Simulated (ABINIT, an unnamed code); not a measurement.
# TlCl (Pm-3m): elastic constants by linear response, part 3 of 3

How stiff is TlCl (Pm-3m), and how do its ions respond?

ABINIT 10.8.3; DFT LDA, scalar-relativistic, plane waves, PseudoDojo norm-conserving pseudopotentials.

So far. Step 5 (Zone-centre response): The acoustic modes at Γ come out as far as 0.4 cm⁻¹ from zero, where they should vanish, a small numerical error; the Born charges miss their sum rule by 0.026 e, which is fair. Step 6 (Modes with the sum rule): The rule moves no optical mode by more than 0.1 cm⁻¹.

The database entry behind the starting cell differs from later determinations by our own check (0.1 to 0.3 % short, probably kX units), so it need not match the best structure at ambient conditions.

## (8) Finite strains in the unnamed code

Finite strains of the cell give the same constants by another road.

This step: DFT LDA, scalar-relativistic, plane waves, norm-conserving pseudopotentials of its library (PseudoDojo's, some remade) (unnamed code).

input.yaml reads:

```yaml
crystal:
  lattice:
    - [3.6934937307, 0.0, 0.0]
    - [0.0, 3.6934937307, 0.0]
    - [0.0, 0.0, 3.6934937307]
  atoms:
    - { symbol: Tl, position: [0.0, 0.0, 0.0] }
    - { symbol: Cl, position: [0.5, 0.5, 0.5] }
kpoints:
  mp_grid: { grid: [6, 6, 6] }
hamiltonian:
  xc: lda
  pseudopotentials: { kind: nc, accuracy: standard }
scf:
  occupations: { method: fixed }
output:
  forces: true
  stress: true
  eigenvalues: true
basis:
  ecutwfc: 734.707
elastic:
  mode: relaxed_ion
```

Started as:

```
$ dft run input.yaml --threads 2 --pin off --max-ram 4096MiB --backend cpu --events-out ev --progress --plain --runs-dir out
```

The program printed:

```text
Warning: basis.ecutwfc = 734.707 eV is below the records' recommended 843.552974 eV, and the density's cutoff is lower with it unless basis.ecutrho_ratio is high enough to keep the records' density cutoff: compare with a run at a higher cutoff
Engine: dft, x86_64-unknown-linux-gnu
Pseudopotentials: kind: nc
Pseudopotential: Tl, nc, valence charge 13, recommended cutoff 843.552974 eV (normal), Tl.nc.paw (PseudoDojo's, or run here from an input of PseudoDojo's; its table is named by hamiltonian.pseudopotentials.accuracy)
Pseudopotential: Cl, nc, valence charge 7, recommended cutoff 761.918815 eV (normal), Cl.nc.paw (PseudoDojo's, or run here from an input of PseudoDojo's; its table is named by hamiltonian.pseudopotentials.accuracy)
Functional definition: SPW92
  exchange = slater_x
  correlation = pw_c
Crystal: 2 atoms, lattice volume = 50.386 Å³
Basis set: ecut = 734.707 eV, 2301 PW (Γ)
Bands: 14, of which v1, the nominal top of the filled ones, is band 10 counted from 1 (9 counted from 0)
Symmetry: 48 space group operations
Space group: Pm-3m (ITA 221), of the structure as read, at distance tolerance 3.7e-5 Å
k-points: 20 of 216
Non-local potential: Tl, projectors of the file, l = 0: 2, l = 1: 2, l = 2: 2
Non-local potential: Cl, projectors of the file, l = 0: 2, l = 1: 2, l = 2: 2
Initial density: superposition of atomic densities (chi_scale 0.1, normalization cell, long waves kept (reshape's long-wave potential 0.00 eV rms))
Initial wavefunctions: pseudopotential atomic-orbital guess
Functional: x = slater, c = lda
SCF iter   1: F=—  HF=-2099.853297 eV  |F-HF|=—  |Δ(HF+E_count)|=         —  Δρ=4.81e-2  dr2=2.06e0  ethr=3.10e-3  ⟨swp⟩=4.8  Hψ=1461  notcnv=0  defer=35
preconditioner: auto → none  [insulator: Δε(μ)=0.936 eV  Ē_g=14.149 eV  n_scr=6 (ndim 8)  ℏωp=23.4 eV  f_vac=0.000  ε∞_Penn≈3.7]
SCF iter   2: F=—  HF=-2099.203899 eV  |F-HF|=—  |Δ(HF+E_count)|=   6.49e-1  Δρ=1.78e-2  dr2=2.52e-1  ethr=3.10e-3  ⟨swp⟩=3.0  Hψ=747  notcnv=0  defer=34
SCF iter   3: F=—  HF=-2099.120413 eV  |F-HF|=—  |Δ(HF+E_count)|=   8.35e-2  Δρ=3.84e-3  dr2=5.28e-3  ethr=1.26e-3  ⟨swp⟩=2.4  Hψ=536  notcnv=0  defer=37
SCF iter   4: F=—  HF=-2099.119002 eV  |F-HF|=—  |Δ(HF+E_count)|=   1.41e-3  Δρ=1.02e-3  dr2=3.27e-4  ethr=2.64e-5  ⟨swp⟩=2.7  Hψ=507  notcnv=0  defer=36
SCF iter   5: F=—  HF=-2099.118948 eV  |F-HF|=—  |Δ(HF+E_count)|=   5.48e-5  Δρ=1.02e-4  dr2=3.63e-6  ethr=1.63e-6  ⟨swp⟩=2.8  Hψ=434  notcnv=0  defer=36
SCF iter   6: F=—  HF=-2099.118947 eV  |F-HF|=—  |Δ(HF+E_count)|=   9.07e-7  Δρ=1.82e-5  dr2=1.93e-7  ethr=1.81e-8  ⟨swp⟩=2.1  Hψ=450  notcnv=0  defer=26
SCF iter   7: F=—  HF=-2099.118950 eV  |F-HF|=—  |Δ(HF+E_count)|=   2.98e-6  Δρ=9.94e-6  dr2=8.45e-8  ethr=9.64e-10  ⟨swp⟩=2.0  Hψ=479  notcnv=0  defer=11
SCF iter   8: F=—  HF=-2099.118950 eV  |F-HF|=—  |Δ(HF+E_count)|=   2.45e-8  Δρ=3.85e-6  dr2=1.38e-8  ethr=4.22e-10  ⟨swp⟩=1.6  Hψ=367  notcnv=0  defer=11
SCF iter   9: F=—  HF=-2099.118950 eV  |F-HF|=—  |Δ(HF+E_count)|=   4.63e-9  Δρ=7.12e-7  dr2=5.35e-10  ethr=6.90e-11  ⟨swp⟩=2.2  Hψ=360  notcnv=0  defer=11
SCF iter  10: F=—  HF=-2099.118950 eV  |F-HF|=—  |Δ(HF+E_count)|=  1.64e-10  Δρ=7.44e-8  dr2=4.10e-12  ethr=2.67e-12  ⟨swp⟩=2.1  Hψ=364  notcnv=0  defer=11
[...]
SCF 1 converged in 12 iterations: F = -2099.118950 eV  dr2 = 7.75e-16
Crystal: 2 atoms, lattice volume = 50.185 Å³
Symmetry: 16 space group operations
k-points: 40 of 216
Initial density: handed on by an earlier stage of this run
Initial wavefunctions: those handed on with the density
[...]
preconditioner: auto → none  [insulator: Δε(μ)=1.537 eV  Ē_g=13.598 eV  n_scr=6 (ndim 8)  ℏωp=23.4 eV  f_vac=0.000  ε∞_Penn≈4.0]
[...]
SCF 2 converged in 7 iterations: F = -2099.118827 eV  dr2 = 2.74e-14
Crystal: 2 atoms, lattice volume = 50.588 Å³
Basis set: ecut = 734.707 eV, 2309 PW (Γ)
[...]
preconditioner: auto → none  [insulator: Δε(μ)=1.570 eV  Ē_g=13.569 eV  n_scr=6 (ndim 8)  ℏωp=23.3 eV  f_vac=0.000  ε∞_Penn≈4.0]
[...]
SCF 3 converged in 6 iterations: F = -2099.118791 eV  dr2 = 3.14e-15
Crystal: 2 atoms, lattice volume = 50.487 Å³
[...]
preconditioner: auto → none  [insulator: Δε(μ)=1.572 eV  Ē_g=13.578 eV  n_scr=6 (ndim 8)  ℏωp=23.4 eV  f_vac=0.000  ε∞_Penn≈4.0]
[...]
SCF 4 converged in 4 iterations: F = -2099.118896 eV  dr2 = 6.43e-15
Crystal: 2 atoms, lattice volume = 50.285 Å³
[...]
preconditioner: auto → none  [insulator: Δε(μ)=1.557 eV  Ē_g=13.592 eV  n_scr=6 (ndim 8)  ℏωp=23.4 eV  f_vac=0.000  ε∞_Penn≈4.0]
[...]
SCF 5 converged in 4 iterations: F = -2099.118928 eV  dr2 = 1.21e-15
Symmetry: 8 space group operations
k-points: 52 of 216
[...]
preconditioner: auto → none  [insulator: Δε(μ)=1.573 eV  Ē_g=13.583 eV  n_scr=6 (ndim 8)  ℏωp=23.4 eV  f_vac=0.000  ε∞_Penn≈4.0]
[...]
SCF 6 converged in 7 iterations: F = -2099.118912 eV  dr2 = 3.13e-14
[...]
SCF iter   2: F=—  HF=-2099.118912 eV  |F-HF|=—  |Δ(HF+E_count)|=  7.98e-10  Δρ=1.18e-6  dr2=8.70e-11  ethr=2.18e-12  ⟨swp⟩=1.0  Hψ=728  notcnv=0  defer=55
SCF iter   3: F=—  HF=-2099.118912 eV  |F-HF|=—  |Δ(HF+E_count)|=  2.81e-10  Δρ=8.80e-8  dr2=1.31e-12  ethr=4.35e-13 (applied; sched 1.00e-12)  ⟨swp⟩=1.1  Hψ=752  notcnv=0  defer=55
SCF iter   4: F=—  HF=-2099.118912 eV  |F-HF|=—  |Δ(HF+E_count)|=  4.55e-13  Δρ=2.25e-8  dr2=2.98e-13  ethr=1.00e-12  ⟨swp⟩=5.9  Hψ=3170  notcnv=0
SCF iter   5: F=-2099.118912 eV  HF=-2099.118912 eV  |F-HF|=1.36e-12  |Δ(HF+E_count)|=    0.00e0  Δρ=3.46e-9  dr2=3.24e-15  ethr=1.00e-12  ⟨swp⟩=5.0  Hψ=2628  notcnv=0
SCF 7 converged in 5 iterations: F = -2099.118912 eV  dr2 = 3.24e-15
SCF iter   1: F=—  HF=-2099.118940 eV  |F-HF|=—  |Δ(HF+E_count)|=         —  Δρ=1.48e-6  dr2=6.08e-11  ethr=1.00e-12  ⟨swp⟩=7.3  Hψ=4905  notcnv=0  defer=74
preconditioner: auto → none  [insulator: Δε(μ)=1.573 eV  Ē_g=13.584 eV  n_scr=6 (ndim 8)  ℏωp=23.4 eV  f_vac=0.000  ε∞_Penn≈4.0]
SCF iter   2: F=—  HF=-2099.118940 eV  |F-HF|=—  |Δ(HF+E_count)|=  1.38e-10  Δρ=7.39e-7  dr2=1.48e-11  ethr=3.04e-13 (applied; sched 1.00e-12)  ⟨swp⟩=1.0  Hψ=1144  notcnv=0  defer=74
SCF iter   3: F=-2099.118940 eV  HF=-2099.118940 eV  |F-HF|=0.00e0  |Δ(HF+E_count)|=  4.64e-11  Δρ=7.64e-9  dr2=4.95e-15  ethr=1.00e-12  ⟨swp⟩=5.1  Hψ=3672  notcnv=0
SCF 8 converged in 3 iterations: F = -2099.118940 eV  dr2 = 4.95e-15
SCF iter   1: F=—  HF=-2099.118940 eV  |F-HF|=—  |Δ(HF+E_count)|=         —  Δρ=1.48e-6  dr2=6.07e-11  ethr=1.00e-12  ⟨swp⟩=6.7  Hψ=4845  notcnv=0  defer=76
SCF iter   2: F=—  HF=-2099.118940 eV  |F-HF|=—  |Δ(HF+E_count)|=  1.37e-10  Δρ=7.39e-7  dr2=1.48e-11  ethr=3.03e-13 (applied; sched 1.00e-12)  ⟨swp⟩=1.0  Hψ=1144  notcnv=0  defer=76
SCF iter   3: F=-2099.118940 eV  HF=-2099.118940 eV  |F-HF|=4.55e-13  |Δ(HF+E_count)|=  4.82e-11  Δρ=9.52e-9  dr2=1.42e-14  ethr=1.00e-12  ⟨swp⟩=5.1  Hψ=3735  notcnv=0
SCF 9 converged in 3 iterations: F = -2099.118940 eV  dr2 = 1.42e-14
SCF converged after 12 iterations
Free energy (F): -2099.118950 eV
Harris-Foulkes:  -2099.118950 eV  (|F-HF|=9.09e-13)
Internal energy: -2099.118950 eV  (E = F + TS)
E sigma→0 (E₀):  -2099.118950 eV
Fermi energy:    6.751813 eV
--- Per-component energies (eV) ---
  E_band       = -15.004009
  E_kinetic    = 1004.923009
  E_local      = -1098.667896  (includes V_loc(G=0)·N_el)
  E_nonlocal   = -224.611606
  E_hartree    = 346.389568
  E_xc         = -636.925180
  E_vxc        = -389.426653  (∫ρ·V_xc dr)
  E_ewald      = -1490.226844
  E_smearing   = -0.000000  (= −TS)
  E_closure    = -0.000000  (closes the sum)
  Σ components = -2099.118950   (vs F -2099.118950, Δ=0.00e0)
--- Forces (eV/Å), atoms counted from 1 ---
  atom   1  Tl     0.00000000    -0.00000000     0.00000000
  atom   2  Cl     0.00000000     0.00000000     0.00000000
  max |Σ_I F_I| component: 1.58e-30 eV/Å
--- Stress (GPa, compression-positive) ---
       -0.002790       0.000000       0.000000
        0.000000      -0.002790       0.000000
        0.000000       0.000000      -0.002790
  P = ⅓ Tr σ = -0.0028 GPa (-0.028 kbar)
--- Band table (eV; the first three rows and the last of 20) ---
  k-point 0: bands = [... 6 lower, 1.7463, 4.6814, 4.6814, 4.6814, 14.0363, 14.0363, 14.8221, 14.8221]
  k-point 1: bands = [... 6 lower, 1.3624, 4.8166, 4.8166, 5.0117, 12.3247, 14.1861, 14.3651, 14.3651]
  k-point 2: bands = [... 6 lower, 0.7120, 5.1051, 5.1051, 5.8611, 9.8518, 13.5029, 13.5029, 14.5688]
  k-point 19: bands = [... 6 lower, 4.1627, 4.1627, 4.1627, 4.5418, 8.6049, 8.6049, 8.6049, 19.9858]
--- Elastic constants: 2 strain directions × 4 members + reference (group order 48) ---
  dense FFT box of the reference and of every strained cell: 36×36×36
  strains applied: 11, 23; error gains: componentwise 1.00 (the most a stress slope's error grows in a printed constant), spectral 1.73 (1 for all six strains in a standard setting)
  C = ∂σ_k/∂η_j (tension-positive GPa; Voigt order 11 22 33 23 13 12):
        55.408     28.950     28.950     -0.000     -0.000     -0.000
        28.950     55.408     28.950     -0.000     -0.000     -0.000
        28.950     28.950     55.408     -0.000     -0.000     -0.000
        -0.000     -0.000     -0.000     14.671      0.000      0.000
         0.000      0.000     -0.000      0.000     14.671      0.000
        -0.000      0.000      0.000      0.000     -0.000     14.671
  reference stress σ⁰ (GPa):      0.003      0.003      0.003     -0.000     -0.000     -0.000
  C* (energy form; C + prestress term) asymmetry max|C*_kj − C*_jk| = 7.105e-15 GPa — a small one proves nothing (zero by symmetry where the batch's group is 432, −43m or m−3m); a large one is finite-difference/SCF noise where every solve meets its electron count
  moduli (Voigt/Reuss/Hill, GPa): K = 37.77/37.77/37.77   G = 14.09/14.06/14.08   E = 37.56   ν = 0.334
  mechanically stable: yes (min eigenvalue of sym C = 14.67 GPa)
  strain η (Voigt 11):  stress-route row diagonal C_11 = 55.41 GPa, energy-path curvature d²(F+E_count+ΔE)/dδ²/Ω₀ = 55.26 GPa
    cells at ±δ against ±2δ: C11 55.39 and 55.35 GPa, apart by 0.07 % of the column's largest entry
         δ    σ_11 (GPa)             F (eV)   n_scf  n_hpsi   n_pw
    -4.000e-3      -0.2206       -2099.1188274       7   11410   2301   relax 0 steps, max|allowed force component| 2.56e-30 eV/Å
    -2.000e-3      -0.1084       -2099.1189282       4    8731   2301   relax 0 steps, max|allowed force component| 3.94e-31 eV/Å
     2.000e-3       0.1132       -2099.1188964       4    9114   2301   relax 0 steps, max|allowed force component| 2.37e-30 eV/Å
     4.000e-3       0.2222       -2099.1187914       6   10347   2309   relax 0 steps, max|allowed force component| 2.76e-30 eV/Å
  strain η (Voigt 23):  stress-route row diagonal C_44 = 14.67 GPa, energy-path curvature d²(F+E_count+ΔE)/dδ²/Ω₀ = 14.72 GPa
    cells at ±δ against ±2δ: C44 14.67 and 14.69 GPa, apart by 0.08 % of the column's largest entry
         δ    σ_23 (GPa)             F (eV)   n_scf  n_hpsi   n_pw
    -4.000e-3      -0.0587       -2099.1189124       7   14302   2301   relax 0 steps, max|allowed force component| 3.94e-31 eV/Å
    -2.000e-3      -0.0293       -2099.1189398       3   10640   2301   relax 0 steps, max|allowed force component| 1.69e-32 eV/Å
     2.000e-3       0.0293       -2099.1189398       3   10639   2301   relax 0 steps, max|allowed force component| 7.89e-31 eV/Å
     4.000e-3       0.0587       -2099.1189124       5   13219   2301   relax 0 steps, max|allowed force component| 1.58e-30 eV/Å
```

It took 6.4 s on 2 threads of Intel Xeon 6975P-C (Granite Rapids), shared host; peak memory 0.38 GiB; 12 s of CPU time.

Numbers from this step:

- pressure: -0.002790 GPa

The Voigt bulk modulus by finite strains is 37.77 GPa.

## (9) The two compared

The two runs side by side. Further quantities:

| quantity | ABINIT | unnamed code |
| --- | --- | --- |
| C11 (GPa) | 54.37 | 55.41 |
| C12 (GPa) | 28.6 | 28.95 |
| C13 (GPa) | 28.6 | 28.95 |
| C22 (GPa) | 54.37 | 55.41 |
| C23 (GPa) | 28.6 | 28.95 |
| C33 (GPa) | 54.37 | 55.41 |
| C44 (GPa) | 14.34 | 14.67 |
| C55 (GPa) | 14.34 | 14.67 |
| C66 (GPa) | 14.34 | 14.67 |

## (10) Results

| Quantity | Value |
| --- | --- |
| space group after relaxation | Pm-3m |
| volume per atom | 25.2 Å³ |
| highest optical zone-centre mode (no LO-TO term) | 64.5 cm⁻¹ |
| highest mode moved by the LO-TO term | 162.5 cm⁻¹ |
| mean high-frequency dielectric constant | 6.67 |
| largest Born charge in size (third of the trace) | 2.16 e |
| mean static dielectric constant | 42.3 |
| C11, C33, C44, C12 (relaxed ions) | 54.37, 54.37, 14.34, 28.6 GPa |
| imaginary optical modes at the zone centre (no q mesh in this session) | none |

**Reading.** TlCl (Pm-3m) has a bulk modulus of 37.19 GPa (Voigt mean, relaxed ions). With an inversion centre the piezoelectric tensor vanishes by symmetry. At the LDA level the optical modes of TlCl (Pm-3m) at the zone centre (no LO-TO term) lie at 65 cm⁻¹. Along the directions run, the highest mode that the macroscopic field moves lies at 163 cm⁻¹. Lattice motion raises the mean dielectric constant from 6.673 to 42.29. Clamped and relaxed constants agree within 0.5 GPa. Strain response and finite strains agree within 1.9 % of the largest constant. The Born charge of Cl is -2.156 e against a formal charge of -1: displacements drive charge along the bonds, a mark of mixed ionic and covalent bonding and of large LO-TO splittings. The Lyddane-Sachs-Teller relation holds: (ωLO/ωTO)² is 6.34 and ε₀/ε∞ is 6.34. These are harmonic frequencies at zero temperature: anharmonic shifts and linewidths and thermal expansion are left out. Spin-orbit coupling is left out, which can matter for the heavy elements here. The unnamed code warns that the cutoff lies 13 % under the one recommended for these files.

[Host names and launcher messages were left out of these logs when they were recorded.]

[Logs are printed without paths, hosts, clocks, repeated set-up lines and the standing remarks that a program may print on its own settings, such as how far it seeks lower states.]

[Hosts, paths, dates, database ids (printed as entryN), source tags and the programs' standing remarks are cut or masked in the printed files.]
